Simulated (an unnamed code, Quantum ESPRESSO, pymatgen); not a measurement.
# KRu4O8: a ladder of relaxations against experiment, part 2 of 2

A determination of KRu4O8 (doi:10.1016/0022-5088(85)90063-3, 1985; from the Crystallography Open Database) has the symmetry I4/m by its coordinates and, in the standard setting, a = 9.8660 Å, c = 3.1310 Å; the temperature isn't stated. Of 1 other database entry left by a screen for date, conditions and known doubts (one for each paper, copies merged, outliers from papers on other subjects dropped), 1 agrees within 0.3 % on the edges; its volume differs by +0.3 %. The calculations give a static lattice, without the thermal and zero-point expansion that the measured cell holds, so a cell somewhat smaller than measured can be the better one. How near does each level of theory come, and at what cost?

Plane-wave DFT relaxations.

So far, conv a (Å): step 2 (PBEsol, the base run) 9.76; step 3 (LDA) 9.62; step 4 (PBEsol-D4) 9.68; step 5 (PBEsol-D3(BJ)) 9.44.

### 6. PBEsol (QE, PseudoDojo)

Level of this step: DFT, PBEsol, plane waves, PseudoDojo 0.4.1 norm-conserving potentials, scalar-relativistic, no spin, cell and ions relaxed at zero pressure, no thermal or zero-point expansion (Quantum ESPRESSO).

The next run changes the settings shown in the input.

pw.in reads:

```
&control
  calculation = 'vc-relax'
  pseudo_dir = './'
  outdir = './tmp'
  disk_io = 'none'
  tstress = .true.
  tprnfor = .true.
  forc_conv_thr = 3.89e-04
  etot_conv_thr = 1.0e-4
  nstep = 60
/
&system
  ibrav = 0
  nat = 13
  ntyp = 3
  ecutwfc = 84
  ecutrho = 336
  occupations = 'smearing'
  smearing = 'fd'
  degauss = 0.00367
/
&electrons
  conv_thr = 6.5e-08
  mixing_beta = 0.4
  electron_maxstep = 120
/
&ions
/
&cell
  press_conv_thr = 0.15
/
ATOMIC_SPECIES
  K 39.098 K.upf
  Ru 101.070 Ru.upf
  O 15.999 O.upf
CELL_PARAMETERS angstrom
  -4.93300000 4.93300000 1.56550000
  4.93300000 -4.93300000 1.56550000
  4.93300000 4.93300000 -1.56550000
ATOMIC_POSITIONS crystal
  K 0.50000000 0.50000000 0.00000000
  Ru 0.16757000 0.35023000 0.51780000
  Ru 0.35023000 0.83243000 0.18266000
  Ru 0.83243000 0.64977000 0.48220000
  Ru 0.64977000 0.16757000 0.81734000
  O 0.19834000 0.14907000 0.34741000
  O 0.14907000 0.80166000 0.95073000
  O 0.80166000 0.85093000 0.65259000
  O 0.85093000 0.19834000 0.04927000
  O 0.15802000 0.54518000 0.70320000
  O 0.54518000 0.84198000 0.38716000
  O 0.84198000 0.45482000 0.29680000
  O 0.45482000 0.15802000 0.61284000
K_POINTS automatic
  9 9 9 0 0 0
```

Command:

```
$ OMP_NUM_THREADS=1 mpirun -n 4 pw.x -nk 4 -in pw.in > pw.x.log
```

Log:

```text
Program PWSCF v.7.5 starts

     This program is part of the open-source Quantum ESPRESSO suite
     for quantum simulation of materials; please cite
         "P. Giannozzi et al., J. Phys.:Condens. Matter 21 395502 (2009);
         "P. Giannozzi et al., J. Phys.:Condens. Matter 29 465901 (2017);
         "P. Giannozzi et al., J. Chem. Phys. 152 154105 (2020);
          URL
     in publications or presentations arising from this work. More details at

     Parallel version (MPI & OpenMP), running on       4 processor cores
     Number of MPI processes:                 4
     Threads/MPI process:                     1

     MPI processes distributed on     1 nodes
     3156 MiB available memory on the printing compute node when the environment starts

     Current dimensions of program PWSCF are:
     Max number of different atomic species (ntypx) = 10
     Max number of k-points (npk) =  40000
     Max angular momentum in pseudopotentials (lmaxx) =  4
     Message from routine setup:
     using ibrav=0 with symmetry is DISCOURAGED, use correct ibrav instead

     K-points division:     npool     =       4
     Subspace diagonalization in iterative solution of the eigenvalue problem:
     a serial algorithm will be used

     G-vector sticks info
     --------------------
     sticks:   dense  smooth     PW     G-vecs:    dense   smooth      PW
     Sum        2097    2097    635               106965   106965   18005

     Using Slab Decomposition

     bravais-lattice index     =            0
     lattice parameter (alat)  =      13.5112  a.u.
     unit-cell volume          =    1028.3286 (a.u.)^3
     number of atoms/cell      =           13
     number of atomic types    =            3
     number of electrons       =       121.00
     number of Kohn-Sham states=           73
     kinetic-energy cutoff     =      84.0000  Ry
     charge density cutoff     =     336.0000  Ry
     scf convergence threshold =      6.5E-08
     mixing beta               =       0.4000
     number of iterations used =            8  plain     mixing
     energy convergence thresh.=      1.0E-04
     force convergence thresh. =      3.9E-04
     press convergence thresh. =      1.5E-01
     Exchange-correlation= PBESOL
                           (   1   4  10   8   0   0   0)
     nstep                     =           60

     celldm(1)=  13.511181  celldm(2)=   0.000000  celldm(3)=   0.000000
     celldm(4)=   0.000000  celldm(5)=   0.000000  celldm(6)=   0.000000

     crystal axes: (cart. coord. in units of alat)
               a(1) = (  -0.689949   0.689949   0.218957 )
               a(2) = (   0.689949  -0.689949   0.218957 )
               a(3) = (   0.689949   0.689949  -0.218957 )

     reciprocal axes: (cart. coord. in units 2 pi/alat)
[...]
smearing contrib. (-TS)   =      -0.00291318 Ry
     internal energy E=F+TS    =   -1131.72407050 Ry

     The total energy is F=E-TS. E is the sum of the following terms:
     one-electron contribution =    -498.43754477 Ry
     hartree contribution      =     314.97310132 Ry
     xc contribution           =    -213.70110766 Ry
     ewald contribution        =    -734.55851939 Ry

     convergence has been achieved in  11 iterations

     Forces acting on atoms (cartesian axes, Ry/au):

     atom    1 type  1   force =    -0.00000000   -0.00000000   -0.00000000
     atom    2 type  2   force =     0.00648723   -0.00764453   -0.00000000
     atom    3 type  2   force =     0.00764453    0.00648723   -0.00000000
[...]
atom   12 type  3   force =    -0.00924332    0.00252286   -0.00000000
     atom   13 type  3   force =    -0.00252286   -0.00924332   -0.00000000

     Total force =     0.034306     Total SCF correction =     0.000422

     Computing stress (Cartesian axis) and pressure

          total   stress  (Ry/bohr**3)                   (kbar)     P=      -36.20
  -0.00026095   0.00000000   0.00000000          -38.39        0.00        0.00
  -0.00000000  -0.00026095   0.00000000           -0.00      -38.39        0.00
  -0.00000000  -0.00000000  -0.00021629           -0.00       -0.00      -31.82

     BFGS Geometry Optimization
     Energy error            =      6.3E-03 Ry
     Gradient error          =      1.0E-02 Ry/Bohr
     Cell gradient error     =      3.8E+01 kbar

     number of scf cycles    =   1
     number of bfgs steps    =   0

     enthalpy           new  =   -1131.7269836844 Ry

     new trust radius        =       0.0418401942 bohr
     new conv_thr            =       0.0000000650 Ry

     new unit-cell volume =   1009.46715 a.u.^3 (   149.58760 Ang^3 )
     density =      6.34265 g/cm^3

CELL_PARAMETERS (angstrom)
  -4.900818309   4.900818309   1.557035066
   4.900818309  -4.900818309   1.557035066
   4.900818309   4.900818309  -1.557035066

ATOMIC_POSITIONS (crystal)
K                0.5000000000        0.5000000000       -0.0000000000
Ru               0.1671599746        0.3505779517        0.5177379263
Ru               0.3505779517        0.8328400254        0.1834179772
[...]
O                0.8421153174        0.4543242211        0.2964395384
O                0.4543242211        0.1578846826        0.6122089037

     Message from routine punch:
     Nothing written, as per user request (disk_io='none')
     NEW-OLD atomic charge density approx. for the potential
     New effective cutoffs (rho, wfc):  340.22   85.11

[...]

     Self-consistent Calculation

[...]
ethr =  5.50E-08,  avg # of iterations =  1.5

     total energy              =   -1131.72973932 Ry
     estimated scf accuracy    <       0.00000697 Ry

     iteration #  5     ecut=    84.00 Ry     beta= 0.40
     Davidson diagonalization with overlap
     ethr =  5.76E-09,  avg # of iterations =  2.0

     total energy              =   -1131.72974003 Ry
     estimated scf accuracy    <       0.00000244 Ry

     iteration #  6     ecut=    84.00 Ry     beta= 0.40
     Davidson diagonalization with overlap
[key lines of the parts left out:]
the Fermi energy is    11.9394 ev
```

Hardware: 4 MPI ranks of Arm Neoverse V2, shared host.

The run was cut off at its time limit.

The time limit ended the run. More cores or a longer limit might finish it.

### 7. All runs together

| run | Δa (%) | Δc (%) | c/a | ΔV (%) | largest atom shift from the start (Å) | wall time |
| --- | --- | --- | --- | --- | --- | --- |
| PBEsol | -1.02 | +0.20 | 0.3213 | -1.8 | 0.024 | 94 s |
| LDA | -2.54 | -0.45 | 0.3241 | -5.4 | 0.041 | 2.5 min |
| PBEsol-D4 | -1.89 | -0.01 | 0.3234 | -3.8 | 0.043 | 2.5 min |
| PBEsol-D3(BJ) | -4.36 | -1.42 | 0.3271 | -9.8 | 0.216 | 3.1 min |

The measured c/a is 0.3174. Shifts are changes of fractional coordinates times the final cell. The unnamed code times are on 4 threads of Arm Neoverse V2, shared host.

### 8. What came out

- measured volume: 11.722 Å³ an atom
- range over the levels shown, base settings: -9.8 to -1.8 %
- a, PBEsol: 9.7649 Å (measured 9.8660 Å)
- c, PBEsol: 3.1373 Å (measured 3.1310 Å)

In words: Among the levels shown here at base settings, nearest the measured volume is PBEsol (-1.8 %) and furthest PBEsol-D3(BJ) (-9.8 %). Thermal and zero-point motion add to the measured volume, from a few tenths of a percent in stiff or open networks to a few percent in soft salts, soft metals and crystals of the lightest elements, and a static lattice lacks it, so the fair target lies somewhat below the measured value, by an amount that wasn't calculated. The other entries differ from the reference by up to 0.3 % in volume. The order among levels that lie close together is therefore not settled, and convergence was looked at for the base level at most. PBEsol adds 3.6 points of volume to LDA, and both lie below the measurement. Dispersion changes the volume by -1.9 points in PBEsol-D4 and -8.0 points in PBEsol-D3(BJ). The error isn't isotropic: the best volume hides -1.0 % on a and +0.2 % on c. The runs carry no spin, though the d shell may be open here. No denser mesh or higher cutoff was run at the base level, so convergence in that isn't shown. All levels shown miss the measured volume to the same side. That can come from the entry (sample, temperature, coordinates) or from the electronic state as well as from the functionals, and the runs don't tell which. The base run ends metallic, which semilocal functionals often give for oxides and halides that have a gap; the true state of KRu4O8 wasn't checked here. Among the unnamed-code levels shown, wall times run from 94 s (PBEsol) to 3.1 min (PBEsol-D3(BJ)); they depend on the number of relaxation steps and on a shared host as well as on the functional. The series held 2 more runs that this account leaves out, of which 1 didn't finish. A further level at base settings is among them, so «nearest», «furthest» and the ranges hold for the levels shown alone.

[Logs are printed without paths, hosts, clocks, repeated set-up lines and the standing remarks that a program may print on its own settings, such as how far it seeks lower states.]

[Hosts, paths, dates, database ids (printed as entryN), source tags and the programs' standing remarks are cut or masked in the printed files.]

[Quantum ESPRESSO's closing line is left out.]
